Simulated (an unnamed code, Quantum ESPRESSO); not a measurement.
## KTaO3 (Pm-3m): functionals and potentials for phonons: the same in the unnamed code

unnamed code; DFT LDA, scalar-relativistic, plane waves, PseudoDojo norm-conserving pseudopotentials.

A second program on the same cell, potentials, cutoff and meshes tests the implementation of the phonon response, not its convergence. Its field response is summed in its own way. Its k mesh is centred on Γ.

Contents of input.yaml:

```yaml
crystal:
  lattice:
    - [3.938567747, 0.0, 0.0]
    - [0.0, 3.938567747, 0.0]
    - [0.0, 0.0, 3.938567747]
  atoms:
    - { symbol: K, position: [0.5, 0.5, 0.5] }
    - { symbol: Ta, position: [0.0, 0.0, 0.0] }
    - { symbol: O, position: [0.5, 0.0, 0.0] }
    - { symbol: O, position: [0.0, 0.5, 0.0] }
    - { symbol: O, position: [0.0, 0.0, 0.5] }
kpoints:
  mp_grid: { grid: [6, 6, 6] }
hamiltonian:
  xc: lda
  pseudopotentials: { kind: nc, accuracy: standard }
scf:
  occupations: { method: fixed }
output:
  eigenvalues: true
basis:
  ecutwfc: 1142.878
phonons:
  method: dfpt
  dielectric: true
  rigid_motions: translations
```

Command:

```sh
$ dft run input.yaml --threads 8 --pin off --max-ram 32768MiB --backend cpu --events-out ev --progress --plain --runs-dir out
```

**Question.** What does this run give for the high-frequency dielectric tensor and static dielectric tensor?

Cubic symmetry reduces a second-rank tensor to one number. Polar modes add to the electronic screening, so the static value lies above ε∞ (5.37 on average), here by 196.30.

Numbers from this step:

```
gap on the k-mesh                                : 2.166 eV
volume per atom                                  : 12.22 Å³
sum-rule residual before enforcement             : 9.32e-5 eV/Å²
miss of the charge sum rule                      : 0.001874 e
estimated error of the dielectric tensor         : 0.01586
estimated error of the Born charges              : 0.03983 e
highest optical zone-centre mode (no LO-TO term) : 555.5 cm⁻¹
lowest optical zone-centre mode                  : 91.58 cm⁻¹
mean high-frequency dielectric constant          : 5.371
largest Born charge in size (third of the trace) : 8.660 e
mean static dielectric constant                  : 201.7
highest mode moved by the LO-TO term             : 818.3 cm⁻¹
```

Transverse modes. Infrared lines, with heights relative to the strongest:

| position (cm⁻¹) | label | IR intensity ((D/Å)²/amu), degenerate modes summed, relative |
| --- | --- | --- |
| 92 | T1u | 100 |
| 184 | T1u | 12 |
| 249 | T2u | 0.0 |
| 556 | T1u | 62 |

The log warns that the force constants on this k mesh are to be taken as unconverged.

Cost of the run (unnamed code, DFPT phonons, LDA, KTaO3, 5 atoms, k-mesh 6×6×6, cutoff 1142.9 eV): 48 s of wall time on 8 threads of Arm Neoverse V1, shared host.

[Host names and launcher messages were left out of these logs when they were recorded.]

[Logs are printed without paths, hosts, clocks, repeated set-up lines and the standing remarks that a program may print on its own settings, such as how far it seeks lower states.]

[Hosts, paths, dates, database ids (printed as entryN), source tags and the programs' standing remarks are cut or masked in the printed files.]

[This study's Quantum ESPRESSO runs used version 7.5.]
